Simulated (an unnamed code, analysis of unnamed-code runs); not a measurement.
## Spin states of V_K in K2TiF6 (P-3m1)

Aim: which arrangement of moments on the neighbours of V_K in K2TiF6 (P-3m1) lies lowest at charge 0? Model: a cell of 54 host atoms with 1 K taken out, one relaxed structure.

Main program and level: unnamed code; plane-wave PAW DFT, r2SCAN; single point of a defect supercell from a chosen pattern of moments, total moment held; PAW set soft_1.

**1. Starting point**

The cell holds 53 atoms: 11 K, 6 Ti and 36 F. Cell: a = 9.876 Å, b = 9.876 Å, c = 9.207 Å, α = 90.0°, β = 90.0°, γ = 120.0°. It derives from K2TiF6 (space group P-3m1). Nearest the centre at fractional (0.667, 0.667, 0.650): F41 at 2.86 Å, F44 at 2.86 Å, F37 at 2.86 Å, F51 at 2.96 Å, F50 at 2.96 Å, F46 at 2.96 Å, F49 at 2.96 Å, F47 at 2.96 Å.

The cell's shortest repeat is 9.2 Å.

**2. The first start**

Dangling bonds can carry their moments parallel or opposed, and an SCF tends to stay where it starts, so several patterns are tried without symmetry.

Starting moments of +1, −1 or 0 μB sit on F41, F44, F37 and F51; their sum is held.

The input, signs.q0_M1.r2scan.0/input.yaml:

```yaml
crystal:
  lattice:
    - [8.55307385, 4.93811949, 0.0]
    - [-8.55307385, 4.93811949, 0.0]
    - [0.0, 0.0, 9.20712616]
  atoms:
    - { symbol: K, position: [-0.00286608443, 0.6665976372, 0.35311394527] }
    - { symbol: K, position: [0.33596472318, 0.33594815418, 0.35307033739] }
    - { symbol: K, position: [0.66642546325, -0.00292868138, 0.35311663447] }
    - { symbol: K, position: [-0.00021269251, 0.33322822696, 0.15151717098] }
    - { symbol: K, position: [0.33319395475, -3.59824e-05, 0.15170708109] }
    - { symbol: K, position: [0.66650574501, 0.66658811335, 0.14632240226] }
    - { symbol: Ti, position: [0.00506307746, 0.00513922227, 0.00217838788] }
    - { symbol: Ti, position: [0.32791137591, 0.66655268992, 0.00213751726] }
    - { symbol: Ti, position: [0.66649925911, 0.3280670598, 0.00209357946] }
    - { symbol: F, position: [0.16185945396, 0.00614878462, 0.38651411588] }
    - { symbol: F, position: [0.48421278439, 0.66648577858, 0.3803495242] }
    - { symbol: F, position: [0.82231478164, 0.32689146013, 0.38645431331] }
    - { symbol: F, position: [0.00606335616, 0.16202991864, 0.38671537854] }
    - { symbol: F, position: [0.32706227584, 0.82245956435, 0.38666568562] }
    - { symbol: F, position: [0.66658538161, 0.4843080459, 0.38046113888] }
    - { symbol: F, position: [0.17101564016, 0.51076623064, 0.38647307689] }
    - { symbol: F, position: [0.51058881568, 0.17122779262, 0.38653272931] }
    - { symbol: F, position: [0.84874237989, 0.8488453921, 0.38043328418] }
    - { symbol: F, position: [0.16153592695, 0.16179568596, 0.11704986318] }
    - { symbol: F, position: [0.48656075703, 0.82497821259, 0.11520349117] }
    - { symbol: F, position: [0.82470538826, 0.48681826502, 0.1152614128] }
    - { symbol: F, position: [0.1713481749, 0.66655962545, 0.11698679965] }
    - { symbol: F, position: [0.50817760403, 0.32849991546, 0.11516346171] }
    - { symbol: F, position: [0.84635214627, 0.00474043868, 0.1152849982] }
    - { symbol: F, position: [0.00476179143, 0.84657717119, 0.11547604182] }
    - { symbol: F, position: [0.32839603665, 0.5084256434, 0.11549189549] }
    - { symbol: F, position: [0.66651793536, 0.17162032617, 0.11716595105] }
    - { symbol: K, position: [-0.01595547349, 0.66654616618, 0.84026101621] }
    - { symbol: K, position: [0.34892638448, 0.34900745978, 0.84027784506] }
    - { symbol: K, position: [0.66647924696, -0.01593566998, 0.84037160455] }
    - { symbol: K, position: [-0.0001261868, 0.33319279695, 0.65173868582] }
    - { symbol: K, position: [0.33318025982, -0.00015556542, 0.65173526438] }
    - { symbol: Ti, position: [-0.00096463311, -0.00091420474, 0.50087478429] }
    - { symbol: Ti, position: [0.33395676993, 0.66650837491, 0.50080622574] }
    - { symbol: Ti, position: [0.6665211211, 0.33394812053, 0.50081773612] }
    - { symbol: F, position: [0.16213946368, 0.00503718169, 0.88858106149] }
    - { symbol: F, position: [0.4854824286, 0.66647181898, 0.89210532423], spin: 1.0 }
    - { symbol: F, position: [0.82365791292, 0.32810726431, 0.88853850362] }
    - { symbol: F, position: [0.00483413138, 0.16198444433, 0.88835149959] }
    - { symbol: F, position: [0.32796193673, 0.82354808396, 0.88828780014] }
    - { symbol: F, position: [0.66649781026, 0.48548937533, 0.89178484427], spin: 0.0 }
    - { symbol: F, position: [0.17095281564, 0.5092774398, 0.88854319388] }
    - { symbol: F, position: [0.50940815367, 0.17090261596, 0.88848564913] }
    - { symbol: F, position: [0.8475729553, 0.84742939674, 0.89213360711], spin: 1.0 }
    - { symbol: F, position: [0.15938858521, 0.1593006214, 0.61332552425] }
    - { symbol: F, position: [0.48570232382, 0.82863887038, 0.61070394806] }
    - { symbol: F, position: [0.82891947462, 0.48567557144, 0.61052117867] }
    - { symbol: F, position: [0.17362847959, 0.6664056702, 0.61327032929] }
    - { symbol: F, position: [0.50435968847, 0.32351045686, 0.61070929841] }
    - { symbol: F, position: [0.84728887203, 0.00960902549, 0.61066789049] }
    - { symbol: F, position: [0.00955633341, 0.84731247474, 0.61058358182], spin: -1.0 }
    - { symbol: F, position: [0.32335424091, 0.504110723, 0.61044166528] }
    - { symbol: F, position: [0.66650515753, 0.17360291352, 0.61314603533] }
  host:
    repeats: [1, 1, 2]
    atoms:
      - { symbol: K, position: [0.0, 0.66666667, 0.70030452] }
      - { symbol: K, position: [0.33333333, 0.33333333, 0.70030452] }
      # ... 25 more atoms of the perfect host
  symmetry: { detect: false }
basis:
  ecutwfc: 500
  xc_grid: 2
hamiltonian:
  xc: r2scan
  pseudopotentials: { kind: paw, paw: { folder: soft_1 } }
kpoints:
  mp_grid: { grid: [1, 1, 1] }
magnetization:
  spin_polarized: true
  initial_magnetization: 1
  spin_locking: { lock_magnetization: hard }
scf:
  occupations: { method: fermi_dirac, width: 0.01 }
  max_iter: 80
  lower_state_search: "off"
output:
  forces: true
```

Started as:

```bash
> dft run input.yaml --threads 4 --pin off --max-ram 7536MiB --backend cpu --events-out ev --progress --plain --runs-dir out
```

Numbers of over 12 decimals in the logs are rounded to 6 here.

The log of the run:

```text
[... repeated set-up lines and file paths are left out, and long positions are rounded to six places ...]
Warning: This run holds its total moment fixed (magnetization.spin_locking.lock_magnetization: hard) and mixes its density by anderson or broyden (scf.mixing.algorithm, typed or taken by auto). [...]
Engine: dft, aarch64-unknown-linux-gnu
Pseudopotentials: kind: paw
Pseudopotential: K, paw, valence charge 9, recommended cutoff 500 eV (meta_gga), soft_1/K.paw
Pseudopotential: Ti, paw, valence charge 12, recommended cutoff 500 eV (meta_gga), soft_1/Ti.paw
Pseudopotential: F, paw, valence charge 7, recommended cutoff 500 eV (meta_gga), soft_1/F.paw
Functional definition: r2SCAN
  parameter k0 = 0.174
  parameter k1 = 0.065
  parameter a1 = 4.9479
  exchange = r2scan_x(k0 = k0, k1 = k1, a1 = a1)
  correlation = r2scan_c
Crystal: 53 atoms, lattice volume = 777.746 Å³
Basis set: ecut = 500 eV, 19761 PW (Γ), exchange–correlation on 150×150×144 points (8 copies of the dense FFT grid, shifted against one another)
Bands: 265, of which v1, the nominal top of the filled ones, is band 212 counted from 1 (211 counted from 0)
Symmetry: 1 space group operations
k-points: 1
Non-local potential: K, projectors of the file, l = 0: 3, l = 1: 2, l = 2: 2
Non-local potential: Ti, projectors of the file, l = 0: 3, l = 1: 2, l = 2: 3, l = 3: 1
Non-local potential: F, projectors of the file, l = 0: 2, l = 1: 2, l = 2: 1
PAW form: soft (Blöchl's): semilocal exchange-correlation on the pseudo side does not see the compensation charge
PAW frozen core: K, regenerated for the run's functional (the file was generated under x = pbe(κ = 0.804, μ = 0.219515), c = pbe(β = 0.066725))
PAW frozen core: Ti, regenerated for the run's functional (the file was generated under x = pbe(κ = 0.804, μ = 0.219515), c = pbe(β = 0.066725))
PAW frozen core: F, regenerated for the run's functional (the file was generated under x = pbe(κ = 0.804, μ = 0.219515), c = pbe(β = 0.066725))
PAW one-centre angular grid: K, 302 points (default); XC on 160 Gauss nodes
PAW one-centre angular grid: Ti, 590 points (default); XC on 160 Gauss nodes
PAW one-centre angular grid: F, 302 points (default); XC on 160 Gauss nodes
Initial density: superposition of atomic densities (chi_scale 0.1, normalization cell, long waves kept (reshape's long-wave potential 0.25 eV rms))
Starting moments: Σ|m| = 3 μB on 3 of 53 sites
Initial wavefunctions: pseudopotential atomic-orbital guess
Functional: x = r2scan, c = r2scan; τ floored in thin density (d = 2e-4 eV/Å³)
SCF iter   1: F=—  HF=-61249.073514 eV  |F-HF|=—  |Δ(HF+E_count)|=         —  Δρ=5.73e-2 (↑5.73e-2 ↓5.73e-2)  dr2=1.01e2  dr2_τ=5.86e-1  dr2_m=1.34e0  M=1.000 μB ∫|m|=1.940 μB  β_m=0.30  ethr=3.10e-3  ⟨swp⟩=5.0  Hψ=1838  notcnv=0  defer=44
preconditioner: auto → Resta (q_TF=auto, 2.465 Å⁻¹)  ε∞=4.0  [insulator: Δε(μ)=0.100 eV  Ē_g=14.386 eV  σ=0.010 eV  W_gap=0.99  n_scr=198 (ndim 8)  ℏωp=25.0 eV  f_vac=0.029  D(μ)=1.36/eV (n_scr^D=0)  ε∞_Penn≈4.0]
spin=Collinear: Resta preconditioning applied to the charge; magnetization (m = ρ↑ − ρ↓) channel mixes plain (no charge-response kernel on spin).
SCF iter   2: F=—  HF=-61230.493406 eV  |F-HF|=—  |Δ(HF+E_count)|=    1.86e1  Δρ=3.12e-2 (↑2.38e-2 ↓3.12e-2)  dr2=2.29e1  dr2_τ=4.46e-1  dr2_m=2.13e0  M=1.000 μB ∫|m|=1.658 μB  β_m=0.30  ethr=3.10e-3  ⟨swp⟩=3.0  Hψ=1022  notcnv=0  defer=88  κ⁻¹=1.0e0(r=1)
SCF iter   3: F=—  HF=-61228.375497 eV  |F-HF|=—  |Δ(HF+E_count)|=    2.12e0  Δρ=2.23e-2 (↑1.83e-2 ↓2.23e-2)  dr2=1.48e1  dr2_τ=7.62e-2  dr2_m=1.21e0  M=1.000 μB ∫|m|=1.550 μB  β_m=0.30  ethr=3.10e-3  ⟨swp⟩=2.0  Hψ=544  notcnv=0  defer=88  κ⁻¹=3.3e-2(r=2)
[...]
SCF iter  26: F=—  HF=-61223.306514 eV  |F-HF|=—  |Δ(HF+E_count)|=   1.83e-6  Δρ=6.25e-6 (↑4.77e-6 ↓6.25e-6)  dr2=6.65e-7  dr2_τ=1.45e-8  dr2_m=4.69e-8  M=1.000 μB ∫|m|=1.213 μB  β_m=1.20  ethr=3.64e-10  ⟨swp⟩=2.0  Hψ=631  notcnv=0  defer=70  κ⁻¹=5.8e-4(r=8)
SCF iter  27: F=—  HF=-61223.306516 eV  |F-HF|=—  |Δ(HF+E_count)|=   1.44e-6  Δρ=4.20e-6 (↑2.92e-6 ↓4.20e-6)  dr2=2.86e-7  dr2_τ=5.81e-9  dr2_m=2.08e-8  M=1.000 μB ∫|m|=1.213 μB  β_m=1.20  ethr=1.57e-10  ⟨swp⟩=2.0  Hψ=647  notcnv=0  defer=70  κ⁻¹=3.9e-4(r=8)
SCF iter  28: F=—  HF=-61223.306516 eV  |F-HF|=—  |Δ(HF+E_count)|=   3.61e-7  Δρ=3.03e-6 (↑1.85e-6 ↓3.03e-6)  dr2=1.31e-7  dr2_τ=2.32e-9  dr2_m=1.39e-8  M=1.000 μB ∫|m|=1.213 μB  β_m=1.20  ethr=6.76e-11  ⟨swp⟩=2.0  Hψ=743  notcnv=0  defer=70  κ⁻¹=2.2e-4(r=8)
iter 29 did not close the SCF: its close was put off for a magnetic moment that had not settled (scf_convergence_deferred on its scf_iter line)
SCF iter  29: F=-61223.306516 eV  HF=-61223.306516 eV  |F-HF|=1.07e-8  |Δ(HF+E_count)|=   1.56e-7  Δρ=1.75e-6 (↑1.04e-6 ↓1.75e-6)  dr2=5.79e-8  dr2_τ=8.34e-10  dr2_m=4.11e-9  M=1.000 μB ∫|m|=1.213 μB  β_m=1.20  ethr=2.36e-11  ⟨swp⟩=3.0  Hψ=1175  notcnv=0  κ⁻¹=6.7e-4(r=8)
iter 30 did not close the SCF: its close was put off for a magnetic moment that had not settled (scf_convergence_deferred on its scf_iter line)
SCF iter  30: F=-61223.306516 eV  HF=-61223.306516 eV  |F-HF|=4.06e-9  |Δ(HF+E_count)|=   2.50e-8  Δρ=1.18e-6 (↑8.08e-7 ↓1.18e-6)  dr2=2.19e-8  dr2_τ=4.28e-10  dr2_m=2.30e-9  M=1.000 μB ∫|m|=1.213 μB  β_m=1.20  ethr=1.37e-11  ⟨swp⟩=1.5  Hψ=1145  notcnv=0  κ⁻¹=9.5e-4(r=8)
SCF iter  31: F=-61223.306516 eV  HF=-61223.306516 eV  |F-HF|=1.74e-9  |Δ(HF+E_count)|=   7.52e-9  Δρ=6.07e-7 (↑4.35e-7 ↓6.07e-7)  dr2=8.27e-9  dr2_τ=1.10e-10  dr2_m=3.92e-10  M=1.000 μB ∫|m|=1.213 μB  ethr=5.18e-12  ⟨swp⟩=1.0  Hψ=1209  notcnv=0
SCF 1 converged in 31 iterations: F = -61223.306516 eV  dr2 = 8.27e-9
[...]
this state was not tested for a lower state beside it, because the mixer in use, unlike msr1, does not test its closes by its own steps (another_mixer; see scf.mixing.algorithm and scf.lower_state_search)
SCF converged after 31 iterations
Magnetization: 1.0000 μB (212.0000 up, 211.0000 down)
Absolute magnetization: 1.2130 μB (∫|ρ↑−ρ↓|, with the PAW one-centre terms)
Spin contamination: 0.0010 ħ² per cell (⟨S²⟩ above its minimum at these occupations)
Per-site moments (μB) at R_I (Å): [(-0.000481498, 1.143715), (-0.000481069, 1.143543), (-0.000480056, 1.143872), [... 50 left out ...]
Free energy (F): -61223.306516 eV
Harris-Foulkes:  -61223.306516 eV  (|F-HF|=1.74e-9)
Internal energy: -61223.299099 eV  (E = F + TS)
E sigma→0 (E₀):  -61223.302808 eV
Entropy (-TS):   -0.007417 eV (-0.140 meV/atom)
Fermi energy:    0.736930 (↑ 3.422901, ↓ 0.736925) eV
--- Per-component energies (eV) ---
  E_band       = -4502.488955
  E_kinetic    = 11630.673038
  E_local      = -37659.495345  (includes V_loc(G=0)·N_el)
  E_nonlocal   = 3583.167554
  E_hartree    = 14301.144748
  E_xc         = -4913.700341
  E_vxc        = -7083.012511  (∫ρ·V_xc dr)
  E_paw        = -22414.645547  (= ΣΔE_a)
  E_vpaw       = -4064.716897  (= ΣTr[D̂ρ^β])
  E_aug_tail   = 0.009971  (compensation charges beyond the density's cutoff)
  E_vtau       = 488.593269  (kinetic-family band-sum trace: ∫τ·v_τ [+ j·A + Jᵃ·Aᵃ] dr)
  E_ewald      = -25745.644300
  E_core_change = -4.808877  (= ΣΔE_core)
  E_smearing   = -0.007417  (= −TS)
  E_closure    = -0.000000  (closes the sum)
  Σ components = -61223.306516   (vs F -61223.306516, Δ=0.00e0)
--- Forces (eV/Å), atoms counted from 1 ---
  atom   1  K     -0.00037169    -0.00065846     0.00036732
  atom   2  K     -0.00074865     0.00016815     0.00094482
  [... 15 atoms left out ...]
  atom  18  F     -0.00017597    -0.00100638    -0.00055217
  [... 18 atoms left out ...]
  atom  37  F      0.00006544     0.00045407    -0.00051327
  [... 3 atoms left out ...]
  atom  41  F      0.00000594     0.00032871     0.00059583
  [... 2 atoms left out ...]
  atom  44  F     -0.00147408    -0.00049702    -0.00062911
  [... 1 atom left out ...]
  atom  46  F     -0.00037119    -0.00038944    -0.00085936
  atom  47  F     -0.00064394    -0.00009377     0.00006723
  [... 1 atom left out ...]
  atom  49  F      0.00028915    -0.00057357    -0.00111392
  atom  50  F      0.00109561    -0.00040947    -0.00035412
  atom  51  F      0.00102110    -0.00015950     0.00027285
  atom  52  F      0.00022775     0.00048333    -0.00016239
  [... 1 atom left out ...]
  max |Σ_I F_I| component: 1.23e-3 eV/Å
```

Wall time 59 s (4 threads of Arm Neoverse V1, shared host); peak memory 2 GiB; 3.9 min of CPU time.

Reading the cycles: dr2 is the Hartree energy of the density residual (eV), the measure of convergence; HF is the Harris–Foulkes estimate of the energy, which meets the free energy F at convergence.

**3. All starts**

The runs differ in the starting moments and the total held.

```
functional     start  total (μB)  E = F + TS over the lowest (eV)   F41   F44   F37   F51  ∫|m| (μB)
    r2SCAN  0 1 1 -1           1                            0.000  0.02  0.02  0.02  0.03       1.21
    r2SCAN   1 1 1 0           3                            5.514  0.05  0.05  0.05  0.05       3.13
    r2SCAN  -1 0 1 1           1                            0.000  0.02  0.02  0.02  0.03       1.21
    r2SCAN   1 0 1 1           3                            5.514  0.05  0.05  0.05  0.05       3.13
    r2SCAN   1 0 0 0           1                            0.000  0.02  0.02  0.02  0.03       1.21
    r2SCAN   0 0 1 0           1                            0.000  0.02  0.02  0.02  0.03       1.21
```

**4. Summary of results**

* lowest total moment (r2SCAN): 1 μB
* next total moment (r2SCAN): 3 μB, 5.514 eV higher

Under r2SCAN the 6 starts end in 2 distinct energies; a total of 1 μB lies lowest, 5.514 eV under 3 μB. In the lowest state the spheres of these neighbours hold 0.09 of the 1 μB, so most of the spin lies outside them or farther off. All runs stand on the structure relaxed at a total moment of 1 μB, which favours that state; relaxing each could change the order of states within some tenths of an eV. The smearing term reaches 23 meV, since levels at the Fermi energy are partly filled, so differences of that size aren't settled. Keep in mind: sampling at the zone centre alone can move energies of charged and open-shell states by tenths of an eV or more in cells of this size; r2SCAN makes the gap too small and tends to spread out bound carriers.

[Logs are printed without paths, hosts, clocks, repeated set-up lines and the standing remarks that a program may print on its own settings, such as how far it seeks lower states.]

[Hosts, paths, dates, database ids (printed as entryN), source tags and the programs' standing remarks are cut or masked in the printed files.]

[For some hosts the program warned that the k-mesh of the response run may be too coarse for force constants and the static dielectric constant; such warnings are not shown here.]
